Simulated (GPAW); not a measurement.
# The (100) face of wurtzite AlN (16-atom slab): surface electronic structure

How far below the vacuum do the levels of the (100) face of wurtzite AlN (16-atom slab) lie, and where along the normal do they sit?

Program: GPAW 26.7.0. Level of theory: DFT, PBEsol, PAW datasets of GPAW, plane waves, scalar-relativistic. Results are calculated unless marked as measured.

## (1) Set-up

The cell holds 16 atoms: 8 Al and 8 N. Its edges and angles: a = 3.113 Å, b = 4.981 Å, c = 21.986 Å, α = 90.0°, β = 90.0°, γ = 90.0°. It derives from AlN. How the cell was made: stoichiometric; both faces alike; atoms in the cell: 16. Regions: L1, 2 atoms (1 N and 1 Al); L2, 2 atoms (1 N and 1 Al); L3, 2 atoms (1 Al and 1 N); mid, 4 atoms (2 Al and 2 N); rest, 6 atoms (3 Al and 3 N). Vacuum lies along c.

Structure file:

```xyz
16
Lattice="3.1130 0.0000 0.0000 0.0000 4.9810 0.0000 0.0000 0.0000 21.9865" Properties=species:S:1:pos:R:3
Al    3.1130    2.4905   15.4865
N     3.1130    0.5977   15.4865
Al    1.5565    0.0000   14.5878
N     1.5565    3.0882   14.5878
N     1.5565    0.5977   12.7905
Al    1.5565    2.4905   12.7905
Al    3.1130    0.0000   11.8919
N     3.1130    3.0882   11.8919
Al    3.1130    2.4905   10.0946
N     3.1130    0.5977   10.0946
Al    1.5565    0.0000    9.1959
N     1.5565    3.0882    9.1959
Al    1.5565    2.4905    7.3986
N     1.5565    0.5977    7.3986
N     3.1130    3.0882    6.5000
Al    3.1130    0.0000    6.5000
```

## (2) Relaxing the atoms

Levels and vacuum steps follow bond lengths, so the atoms are relaxed first. 8 atoms are held to stand for the bulk.

The input, run.py:

```python
import json
import numpy as np
from ase import Atoms
from ase.parallel import paropen
from gpaw import GPAW, PW, FermiDirac, Mixer, MixerDif, setup_paths
from ase.constraints import FixAtoms
from ase.optimize import BFGS

setup_paths.insert(0, '.')
atoms = Atoms(['Al', 'N', 'Al', 'N', 'N', 'Al', 'Al', 'N', 'Al', 'N', 'Al', 'N', 'Al', 'N', 'N', 'Al'],
              cell=[[3.113, 0.0, 0.0], [0.0, 4.981, 0.0], [0.0, 0.0, 21.986457]],
              scaled_positions=[[1.0, 0.5, 0.704363], [1.0, 0.12, 0.704363], [0.5, 0.0, 0.663491], [0.5, 0.62, 0.663491], [0.5, 0.12, 0.581745], [0.5, 0.5, 0.581745], [1.0, 0.0, 0.540873], [1.0, 0.62, 0.540873], [1.0, 0.5, 0.459127], [1.0, 0.12, 0.459127], [0.5, 0.0, 0.418255], [0.5, 0.62, 0.418255], [0.5, 0.5, 0.336509], [0.5, 0.12, 0.336509], [1.0, 0.62, 0.295637], [1.0, 0.0, 0.295637]],
              pbc=(True, True, True))
params = dict(mode=PW(500),
              xc='PBEsol',
              kpts={'size': (8, 4, 1), 'gamma': True},
              occupations=FermiDirac(0.02),
              nbands=-13,
              maxiter=200,
              txt='gs.txt',
              mixer=Mixer(0.05, 8, 80))
atoms.set_constraint(FixAtoms([4, 5, 6, 7, 8, 9, 10, 11]))
atoms.calc = calc = GPAW(**params)
opt = BFGS(atoms, trajectory='relax.traj', logfile='relax.log')
done = opt.run(fmax=0.03, steps=45)
atoms.get_potential_energy()
ef = calc.get_fermi_level()
nk, ns = len(calc.get_ibz_k_points()), calc.get_number_of_spins()
out = dict(free=atoms.get_potential_energy(force_consistent=True), ef=ef, nel=calc.get_number_of_electrons(), cell=atoms.cell[:], frac=atoms.get_scaled_positions(wrap=False),
           eig=[[calc.get_eigenvalues(k, s) for k in range(nk)] for s in range(ns)], forces=atoms.get_forces(apply_constraint=False), done=bool(done))
out['v'] = calc.get_electrostatic_potential().mean(axis=(0, 1))
with paropen('out.json', 'w') as f:
    json.dump(out, f, default=lambda a: a.tolist())
```

Run with:

```sh
$ gpaw-setup -f PBEsol Al > setup.log
$ gpaw-setup -f PBEsol N > setup.log
$ OMP_NUM_THREADS=1 mpirun -n 4 gpaw python run.py > run.log
```

The program printed:

```text
__  _  _
 | _ |_)|_||  |
 |__||  | ||/\| - 26.7.0

units:  Angstrom and eV
cores:  4
OpenMP: True

Versions:

Paths:

Git-hashes:

OMP_NUM_THREADS: 1

Environment variables:
  GPAW_CPUPY:          False
  GPAW_DEBUG:          False
  GPAW_MPI_BACKEND:    cgpaw
  GPAW_MPI_OPTIONS:    None
  GPAW_NO_C_EXTENSION: False
  GPAW_NO_GPU_MPI:     False
  GPAW_TRACE:          False
  GPAW_USE_GPUS:       False

Input parameters:
  mode=PW(ecut=500.0),
  kpts=MonkhorstPack(size=(8, 4, 1), gamma=True),
  maxiter=200,
  mixer=Pulay(name='pulay', nmaxold=8, beta=0.05, weight=80, sigma=0.015, g_ss=None),
  nbands=-13,
  occupations=Occupations(name='fermi-dirac', width=0.02, fixmagmom=False),
  xc=XC(name='PBEsol')

Diagonalizing LCAO Hamiltonian
Converting LCAO to pw mode
    .-------.
   /|       |
  / |       |
 *  |       |
 |  |       |
 |  |       |
 |  |       |
 |  |       |
 |  |       |
 |Al|       |
 |  |  N    |
 N  |       |
 |  |Al     |
 |  |  Al   |
 | N|N      |
 Al |       |
 |Al|       |
 N  |  N    |
 |  |       |
 |  |AlAl   |
 | N|       |
 |  |N      |
 Al |       |
 |  |       |
 |  |       |
 |  |       |
 |  |       |
 |  .-------.
 | /       /
 |/       /
 *-------*

Atoms  # Å, Bohr magnetons
|    | symbol |        x |        y |         z |    initial magnetic moments |
|----|--------|----------|----------|-----------|-----------------------------|
|  0 |     Al | 3.113000 | 2.490500 | 15.486447 | ( 0.0000,  0.0000,  0.0000) |
|  1 |      N | 3.113000 | 0.597720 | 15.486447 | ( 0.0000,  0.0000,  0.0000) |
|  2 |     Al | 1.556500 | 0.000000 | 14.587816 | ( 0.0000,  0.0000,  0.0000) |
|  3 |      N | 1.556500 | 3.088220 | 14.587816 | ( 0.0000,  0.0000,  0.0000) |
|  4 |      N | 1.556500 | 0.597720 | 12.790511 | ( 0.0000,  0.0000,  0.0000) |
|  5 |     Al | 1.556500 | 2.490500 | 12.790511 | ( 0.0000,  0.0000,  0.0000) |
|  6 |     Al | 3.113000 | 0.000000 | 11.891881 | ( 0.0000,  0.0000,  0.0000) |
|  7 |      N | 3.113000 | 3.088220 | 11.891881 | ( 0.0000,  0.0000,  0.0000) |
|  8 |     Al | 3.113000 | 2.490500 | 10.094576 | ( 0.0000,  0.0000,  0.0000) |
|  9 |      N | 3.113000 | 0.597720 | 10.094576 | ( 0.0000,  0.0000,  0.0000) |
| 10 |     Al | 1.556500 | 0.000000 |  9.195946 | ( 0.0000,  0.0000,  0.0000) |
| 11 |      N | 1.556500 | 3.088220 |  9.195946 | ( 0.0000,  0.0000,  0.0000) |
| 12 |     Al | 1.556500 | 2.490500 |  7.398641 | ( 0.0000,  0.0000,  0.0000) |
| 13 |      N | 1.556500 | 0.597720 |  7.398641 | ( 0.0000,  0.0000,  0.0000) |
| 14 |      N | 3.113000 | 3.088220 |  6.500010 | ( 0.0000,  0.0000,  0.0000) |
| 15 |     Al | 3.113000 | 0.000000 |  6.500010 | ( 0.0000,  0.0000,  0.0000) |

Unit cell  # Å
| periodic |        x |        y |         z |   lengths |    angles |
|----------|----------|----------|-----------|-----------|-----------|
|      yes | 3.113000 | 0.000000 |  0.000000 |  3.113000 | 90.000000 |
|      yes | 0.000000 | 4.981000 |  0.000000 |  4.981000 | 90.000000 |
|      yes | 0.000000 | 0.000000 | 21.986457 | 21.986457 | 90.000000 |

Number of symmetries: 2
Symmetry operations  # r_c * U_cc + t_c -> r_c
|   | kind |            matrix            |
|---|------|------------------------------|
| 0 |  E   |  1, 0, 0,  0, 1, 0,  0, 0, 1 |
| 1 |  σ   | -1, 0, 0,  0, 1, 0,  0, 0, 1 |

BZ-sampling:
  Number of BZ points: 32
  Number of IBZ points: 15

  Monkhorst-Pack size: [8, 4, 1]
  Monkhorst-Pack shift: [0.0625, 0.125, 0.0]

K-points  # in reciprocal-cell coordinates
|     |                                coordinates |     weight |
|-----|--------------------------------------------|------------|
|   0 | (  0.00000000,   0.00000000,   0.00000000) | 0.03125000 |
|   1 | (  0.00000000,   0.25000000,   0.00000000) | 0.06250000 |
|   2 | (  0.00000000,   0.50000000,   0.00000000) | 0.03125000 |
|   3 | (  0.12500000,   0.00000000,   0.00000000) | 0.06250000 |
|   4 | (  0.12500000,   0.25000000,   0.00000000) | 0.12500000 |
|   5 | (  0.12500000,   0.50000000,   0.00000000) | 0.06250000 |
|   6 | (  0.25000000,   0.00000000,   0.00000000) | 0.06250000 |
|   7 | (  0.25000000,   0.25000000,   0.00000000) | 0.12500000 |
|   8 | (  0.25000000,   0.50000000,   0.00000000) | 0.06250000 |
|   9 | (  0.37500000,   0.00000000,   0.00000000) | 0.06250000 |
| ... |                                            |            |
|  14 | (  0.50000000,   0.50000000,   0.00000000) | 0.03125000 |

Plane wave coefficients: 8693
Cutoff: 500.0 eV

Spin-components: 1 (collinear spins)
Bands:           45
Projectors:      80
Spin-degeneracy: 2
Datatype:        complex128

  Storage: CPU
  Wave functions: 93_884_400 bytes (23_471_100 per core)
  Projectors: 73_021_200 bytes (18_255_300 per core)

Parallelization:
  kpt:    4
  domain: 1
  band:   1

Density:
  Valence electrons: 64.0
  Components: 1
  Grid points: [ 18  27 120]
  Charge: 0.0  # |e|

Potential:
  Grid points: [ 18  27 120]

species:
  Al:
    name:    Aluminium
    Z:       13.0
    valence: 3
    core:    10
    charge:  0.0  # [|e|]
    compensation charges:
      type: gauss
      rc: 0.34  # [Å]
      lmax: 2
    cutoffs:
      filter: 1.91  # [Å]
      core: 2.36  # [Å]
    projectors
    | kind |    occ | energy [eV] | rcut [Å] |
    |------|--------|-------------|----------|
    |   3s |  2.000 |      -7.715 |    1.085 |
    |   3p |  1.000 |      -2.689 |    1.085 |
    |    s |        |      19.497 |    1.085 |
    |    p |        |      24.522 |    1.085 |
    |    d |        |       0.000 |    1.085 |

    Using partial waves for Al as LCAO basis

  N:
    name:    Nitrogen
    Z:       7.0
    valence: 5
    core:    2
    charge:  0.0  # [|e|]
    compensation charges:
      type: gauss
      rc: 0.18  # [Å]
      lmax: 2
    cutoffs:
      filter: 1.11  # [Å]
      core: 0.96  # [Å]
    projectors
    | kind |    occ | energy [eV] | rcut [Å] |
    |------|--------|-------------|----------|
    |   2s |  2.000 |     -18.455 |    0.603 |
    |   2p |  3.000 |      -7.035 |    0.529 |
    |    s |        |       8.756 |    0.603 |
    |    p |        |      20.177 |    0.529 |
    |    d |        |       0.000 |    0.577 |

    Using partial waves for N as LCAO basis

Reference energy: -64528.782533  # eV

eigensolver:
  PPCG
  Converge bands: occupied
  niter=2

density mixing:
  Pulay-Mixer
  Linear mixing parameters: 0.05
  Old densities: 8
  Fourier metric: weight=80, sigma=0.015

occupation numbers:
  Fermi-Dirac:
    width: 0.0200  # eV

poisson solver:
  ecut: 4000.0  # eV

xc functional:
  name: PBEsol with 2 nearest neighbor stencil

[...]
|  |Al     |
 |  |  Al   |
 | N|N      |
 Al |       |
 |Al|       |
 N  |  N    |
[...]
|  AAlAl   |
 | N|       |
 |  |N      |
[...]
|  .-------.
 | /       /
 |/       /
 *-------*

Atoms  # Å, Bohr magnetons
|    | symbol |        x |         y |         z |    initial magnetic moments |
|----|--------|----------|-----------|-----------|-----------------------------|
[...]
Unit cell  # Å
| periodic |        x |        y |         z |   lengths |    angles |
|----------|----------|----------|-----------|-----------|-----------|
|      yes | 3.113000 | 0.000000 |  0.000000 |  3.113000 | 90.000000 |
|      yes | 0.000000 | 4.981000 |  0.000000 |  4.981000 | 90.000000 |
|      yes | 0.000000 | 0.000000 | 21.986457 | 21.986457 | 90.000000 |

Initialization done in: 0.720 s

convergence criteria:
- Maximum [total energy] change in last 3 cyles: 0.0005 eV / valence electron
- Maximum integral of absolute [dens]ity change: 0.0001 electrons / valence electron
- Maximum integral of absolute [eigenst]ate change: 4e-08 eV^2 / valence electron
maximum number of iterations: 200

SCF iterations
|iter     |     time |      energy | eigst |  dens |
|---------|----------|-------------|-------|-------|
|iter:   1|     453s | -115.638101c| -3.14 |       |
[...]
|iter:  10|     480s | -115.632254c| -7.75c| -4.19c|

Converged in 10 steps
SCF loop duration: 30.022 s (3.002 s/step)
Energy contributions relative to reference atoms: (reference = -64528.782533)

Energy contributions:
  Kinetic:         115.227907
  Coulomb:         -92.646662
  Zero:             -0.552441
  External:          0.000000
  Xc:             -137.661058
  Entropy:          -0.000000
  Spinorbit:         0.000000
  ----------------------------
  Free energy:    -115.632254
  Extrapolated:   -115.632254

dipole moment: (-52.201343, -23.932616, -0.002074)  # |e|*Ang

Fermi level: 1.495
Eigenvalues  # (at kpt = [0.000, 0.000, 0.000])
| band index |      eig [eV] | occ [0-2] |
|------------|---------------|-----------|
[...]
|        ... |               |           |
[...]
|        ... |               |           |
[...]
Gap: 2.593 eV
Transition (v -> c):
  (s=0, k=3, n=31, [0.12, 0.00, 0.00]) -> (s=0, k=0, n=32, [0.00, 0.00, 0.00])
Direct/indirect transitions are different
Direct gap: 2.670 eV
Transition at: (s=0, k=0, n=31, [0.00, 0.00, 0.00])

Forces  # eV/Ang
|       x |        y |        z |
|---------|----------|----------|
[...]
Force computation time: 0.733  # s
    .-------.
   /|       |
  / |       |
 *  |       |
[...]
|  |       |
 |  |       |
 |Al|  N    |
 N  |       |
 |  |Al     |
 |  |  Al   |
 | N|N      |
 Al |       |
 |Al|       |
 N  |  N    |
 |  |       |
 |  AAlAl   |
 | N|       |
 |  |N      |
 |  |       |
 |  |       |
 |  |       |
 |  |       |
 |  |       |
 |  .-------.
 | /       /
 |/       /
 *-------*

Atoms  # Å, Bohr magnetons
|    | symbol |        x |         y |         z |    initial magnetic moments |
|----|--------|----------|-----------|-----------|-----------------------------|
|  0 |     Al | 3.113000 |  2.382925 | 15.271669 | ( 0.0000,  0.0000,  0.0000) |
|  1 |      N | 3.113000 |  0.620511 | 15.474131 | ( 0.0000,  0.0000,  0.0000) |
|  2 |     Al | 1.556500 |  0.054296 | 14.673045 | ( 0.0000,  0.0000,  0.0000) |
|  3 |      N | 1.556500 |  3.128420 | 14.622461 | ( 0.0000,  0.0000,  0.0000) |
|  4 |      N | 1.556500 |  0.597720 | 12.790511 | ( 0.0000,  0.0000,  0.0000) |
|  5 |     Al | 1.556500 |  2.490500 | 12.790511 | ( 0.0000,  0.0000,  0.0000) |
|  6 |     Al | 3.113000 |  0.000000 | 11.891881 | ( 0.0000,  0.0000,  0.0000) |
|  7 |      N | 3.113000 |  3.088220 | 11.891881 | ( 0.0000,  0.0000,  0.0000) |
|  8 |     Al | 3.113000 |  2.490500 | 10.094576 | ( 0.0000,  0.0000,  0.0000) |
|  9 |      N | 3.113000 |  0.597720 | 10.094576 | ( 0.0000,  0.0000,  0.0000) |
| 10 |     Al | 1.556500 |  0.000000 |  9.195946 | ( 0.0000,  0.0000,  0.0000) |
| 11 |      N | 1.556500 |  3.088220 |  9.195946 | ( 0.0000,  0.0000,  0.0000) |
| 12 |     Al | 1.556500 |  2.545585 |  7.313288 | ( 0.0000,  0.0000,  0.0000) |
| 13 |      N | 1.556500 |  0.638529 |  7.364119 | ( 0.0000,  0.0000,  0.0000) |
| 14 |      N | 3.113000 |  3.112613 |  6.512466 | ( 0.0000,  0.0000,  0.0000) |
| 15 |     Al | 3.113000 | -0.106355 |  6.714716 | ( 0.0000,  0.0000,  0.0000) |

Unit cell  # Å
| periodic |        x |        y |         z |   lengths |    angles |
|----------|----------|----------|-----------|-----------|-----------|
|      yes | 3.113000 | 0.000000 |  0.000000 |  3.113000 | 90.000000 |
|      yes | 0.000000 | 4.981000 |  0.000000 |  4.981000 | 90.000000 |
|      yes | 0.000000 | 0.000000 | 21.986457 | 21.986457 | 90.000000 |

Initialization done in: 0.743 s

convergence criteria:
- Maximum [total energy] change in last 3 cyles: 0.0005 eV / valence electron
- Maximum integral of absolute [dens]ity change: 0.0001 electrons / valence electron
- Maximum integral of absolute [eigenst]ate change: 4e-08 eV^2 / valence electron
maximum number of iterations: 200

SCF iterations
|iter     |     time |      energy | eigst |  dens |
|---------|----------|-------------|-------|-------|
|iter:   1|     485s | -115.637442c| -3.41 |       |
|iter:   2|     488s | -115.636838c| -5.06 | -2.78 |
|iter:   3|     491s | -115.634883c| -4.21 | -2.84 |
|iter:   4|     494s | -115.634904c| -5.82 | -3.17 |
|iter:   5|     497s | -115.634762c| -5.88 | -3.14 |
|iter:   6|     500s | -115.634632c| -5.32 | -3.32 |
|iter:   7|     503s | -115.634625c| -6.07 | -3.67 |
|iter:   8|     506s | -115.634617c| -6.56 | -3.75 |
|iter:   9|     509s | -115.634614c| -6.91 | -3.92 |
|iter:  10|     512s | -115.634612c| -7.51c| -4.26c|

Converged in 10 steps
SCF loop duration: 30.086 s (3.009 s/step)
Energy contributions relative to reference atoms: (reference = -64528.782533)

Energy contributions:
  Kinetic:         113.901526
  Coulomb:         -91.582242
  Zero:             -0.551445
  External:          0.000000
  Xc:             -137.402452
  Entropy:           0.000000
  Spinorbit:         0.000000
  ----------------------------
  Free energy:    -115.634612
  Extrapolated:   -115.634612

dipole moment: (-52.201859, -23.888658, 0.001060)  # |e|*Ang

Fermi level: 1.495
Eigenvalues  # (at kpt = [0.000, 0.000, 0.000])
| band index |      eig [eV] | occ [0-2] |
|------------|---------------|-----------|
[...]
|        ... |               |           |
[...]
|         33 |         3.153 |     0.000 |
|         34 |         5.105 |     0.000 |
|         35 |         5.492 |     0.000 |
|         36 |         5.636 |     0.000 |
|         37 |         5.847 |     0.000 |
|         38 |         5.986 |     0.000 |
|         39 |         6.494 |     0.000 |
|        ... |               |           |
|         44 |         7.732 |     0.000 |

Gap: 2.580 eV
Transition (v -> c):
  (s=0, k=3, n=31, [0.12, 0.00, 0.00]) -> (s=0, k=0, n=32, [0.00, 0.00, 0.00])
Direct/indirect transitions are different
Direct gap: 2.655 eV
Transition at: (s=0, k=0, n=31, [0.00, 0.00, 0.00])

Forces  # eV/Ang
|       x |        y |        z |
|---------|----------|----------|
[...]
| 0.00000 |  0.27849 | -0.34772 |  # Al   8
| 0.00000 | -0.13882 | -0.38539 |  # N    9
| 0.00000 | -0.00195 |  0.43692 |  # Al  10
| 0.00000 | -0.11441 | -0.03896 |  # N   11
| 0.00000 | -0.00519 | -0.01114 |  # Al  12
| 0.00000 | -0.01134 |  0.01375 |  # N   13
| 0.00000 | -0.00235 |  0.00272 |  # N   14
| 0.00000 |  0.00592 | -0.00225 |  # Al  15

Force computation time: 0.723  # s

timing:  # [seconds]
  Total:  518.494  # ━━━━━━━━━━━━━━━━━━━━━━━━━━━━━━━━━━━━━━━━━━━━━━━━━━━━━━━━
  Init:     1.783  #
  SCF:    491.903  # ━━━━━━━━━━━━━━━━━━━━━━━━━━━━━━━━━━━━━━━━━━━━━━━━━━━━━
  Forces:  12.341  # ━╸
  Move:    11.576  # ━╸

Max RSS: 320.707  # MiB
```

Elapsed: 8.7 min, on 4 MPI ranks of Arm Neoverse V2, shared host.

The steps of the relaxation:

| step | energy less that of the first step (eV) | largest force (eV/Å) |
| --- | --- | --- |
| 1 | 0.0000 | 2.5067 |
| 2 | -0.3155 | 2.0986 |
| 3 | -0.7461 | 1.4068 |
| 4 | -0.8105 | 0.6074 |
| 5 | -0.8336 | 0.4064 |
| 6 | -0.8543 | 0.3408 |
| 7 | -0.8607 | 0.2947 |
| 8 | -0.8677 | 0.1723 |
| 9 | -0.8704 | 0.0847 |
| 10 | -0.8710 | 0.0732 |
| 11 | -0.8713 | 0.0467 |
| 12 | -0.8716 | 0.0429 |
| 13 | -0.8716 | 0.0877 |
| 14 | -0.8719 | 0.0399 |
| 15 | -0.8720 | 0.0398 |
| 16 | -0.8698 | 0.1581 |
| 17 | -0.8721 | 0.0199 |

The atoms that moved most (Å):

| atom | dx | dy | dz | length |
| --- | --- | --- | --- | --- |
| Al1 | 0.000 | -0.108 | -0.215 | 0.240 |
| Al16 | 0.000 | -0.106 | 0.215 | 0.240 |
| Al13 | 0.000 | 0.055 | -0.085 | 0.102 |
| Al3 | 0.000 | 0.054 | 0.085 | 0.101 |
| N14 | 0.000 | 0.041 | -0.035 | 0.053 |
| N4 | 0.000 | 0.040 | 0.035 | 0.053 |
| N15 | 0.000 | 0.024 | 0.012 | 0.027 |
| N2 | 0.000 | 0.023 | -0.012 | 0.026 |

The relaxed structure:

```xyz
16
Lattice="3.1130 0.0000 0.0000 0.0000 4.9810 0.0000 0.0000 0.0000 21.9865" Properties=species:S:1:pos:R:3
Al    3.1130    2.3829   15.2717
N     3.1130    0.6205   15.4741
Al    1.5565    0.0543   14.6730
N     1.5565    3.1284   14.6225
N     1.5565    0.5977   12.7905
Al    1.5565    2.4905   12.7905
Al    3.1130    0.0000   11.8919
N     3.1130    3.0882   11.8919
Al    3.1130    2.4905   10.0946
N     3.1130    0.5977   10.0946
Al    1.5565    0.0000    9.1959
N     1.5565    3.0882    9.1959
Al    1.5565    2.5456    7.3133
N     1.5565    0.6385    7.3641
N     3.1130    3.1126    6.5125
Al    3.1130   -0.1064    6.7147
```

A gap read on the k-mesh alone can miss the band edges.

This step gave:

```yaml
free_energy: -115.6346 eV
fermi_energy: 1.495 eV
gap_on_the_k_mesh: 2.580 eV
ionisation_potential_upper_face: 5.679 eV
upper_vacuum_level_less_the_lowest_empty_level_kohn_sham_affinity: 3.099 eV
ionisation_potential_lower_face: 5.679 eV
```

The relaxation ends 55 meV an atom lower, with a reported largest force of 0.020 eV/Å.

(Continued in part 2 of 3.)

[Logs are printed without paths, hosts, clocks, repeated set-up lines and the standing remarks that a program may print on its own settings, such as how far it seeks lower states.]

[Hosts, paths, dates, database ids (printed as entryN), source tags and the programs' standing remarks are cut or masked in the printed files.]

[Maps of the electrostatic potential energy from the unnamed code leave out the sawtooth potential of an applied field or a dipole correction, so their vacuum need not be flat; work functions include it.]
